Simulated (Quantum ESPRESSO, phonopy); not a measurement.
# AlAs: zero-point energy against volume, fitted and tested on a withheld row

System: AlAs, 1 Al and 1 As in the cell, space group F-43m. From the study “AlAs (F-43m): a volume series of phonon spectra”.

Method: DFT PBE+D3(BJ), scalar-relativistic, plane waves, GBRV ultrasoft pseudopotentials (Quantum ESPRESSO 7.5). Settings shared by all rows: cutoff 40 Ry. The supercell is 10.0 Å across at its narrowest and was not tested against a larger one: only its own wavevectors are exact, and acoustic branches between them, with the entropy at low temperature, can be off.

The table, with one value held back:

```csv
volume (Å³/atom),zero-point energy (meV/atom)
22.105,45.415
22.447,44.735
22.788,?
23.13,43.405
23.472,42.755
23.928,41.905
```

Q: What zero-point energy should the row at volume = 22.788 Å³/atom hold? Fit a suitable law to the other rows.

**Law.** The zero-point energy is half the sum of ħω, so with a mean Grüneisen parameter its logarithm is a straight line in u = ln(V/23.13). In symbols, ln E_zp = c0 + c1 u, with zero-point energy in meV/atom.

**Fit.** Least squares on 5 rows: the means are -0.0053408 for u and 3.77562 for ln E_zp; the sums about the means are Sxx = 0.0041763 and Sxy = -0.00423553. So c1 = Sxy/Sxx = -1.01418 and c0 = 3.77562 − c1 × (-0.0053408) = 3.7702.

```
volume (Å³/atom)          u  ln E_zp  computed      fit  computed − fit
          22.105  -0.045327   3.8158    45.415  45.4299         -0.0149
          22.447  -0.029974   3.8008    44.735  44.7280          0.0070
           23.13          0   3.7706    43.405  43.3887          0.0163
          23.472   0.014678   3.7555    42.755  42.7476          0.0074
          23.928   0.033919   3.7354    41.905  41.9216         -0.0166
```

The slope gives a mean γ = −c1 = 1.01, weighted by frequency.

**Prediction.** At volume = 22.788 Å³/atom, u = -0.014896, the fit gives ln E_zp = 3.7853, so the law predicts 44.0492 meV/atom. The computed value is 44.065 meV/atom, 0.0158 above the prediction (under 0.1 % of it). The row lies between fitted rows, so this is an interpolation.

Measured cost of this study's runs, whether or not they are used above (PBE+D3(BJ), AlAs, cutoff 40 Ry), on shared hosts:

| program | run | atoms | k-mesh | supercell | hardware | runs | wall time |
| --- | --- | --- | --- | --- | --- | --- | --- |
| Quantum ESPRESSO's pw.x | SCF | 2 | 6×6×6 | – | 4 MPI ranks of Arm Neoverse N1 | 1 | 2.8 s |
| Quantum ESPRESSO's pw.x | cell relaxation | 2 | 8×8×8 | – | 4 MPI ranks of Arm Neoverse N1 | 1 | 14 s |
| Quantum ESPRESSO's pw.x | SCF | 2 | 8×8×8 | – | 4 MPI ranks of Arm Neoverse N1 | 6 | 4.3 to 4.9 s each |
| Quantum ESPRESSO's d3hess.x | Hessian of the dispersion term | 2 | 8×8×8 | – | 1 thread of Arm Neoverse N1 | 5 | 2.5 s each |
| Quantum ESPRESSO's ph.x | phonons by linear response | 2 | 8×8×8 | – | 4 MPI ranks of Arm Neoverse N1 | 6 | 46 to 48 s each |
| Quantum ESPRESSO's pw.x | SCF | 54 in the unit cell | 2×2×2 | 3×3×3 | 2 MPI ranks of Arm Neoverse N1 | 7 | 36 to 41 min each |

Each time is that of one step. Some steps read the files of earlier runs, which need not all be listed here.

[Logs are printed without paths, hosts, clocks, repeated set-up lines and the standing remarks that a program may print on its own settings, such as how far it seeks lower states.]

[Hosts, paths, dates, database ids (printed as entryN), source tags and the programs' standing remarks are cut or masked in the printed files.]

[A step with changed settings may run another functional than the one named; its input shows which.]
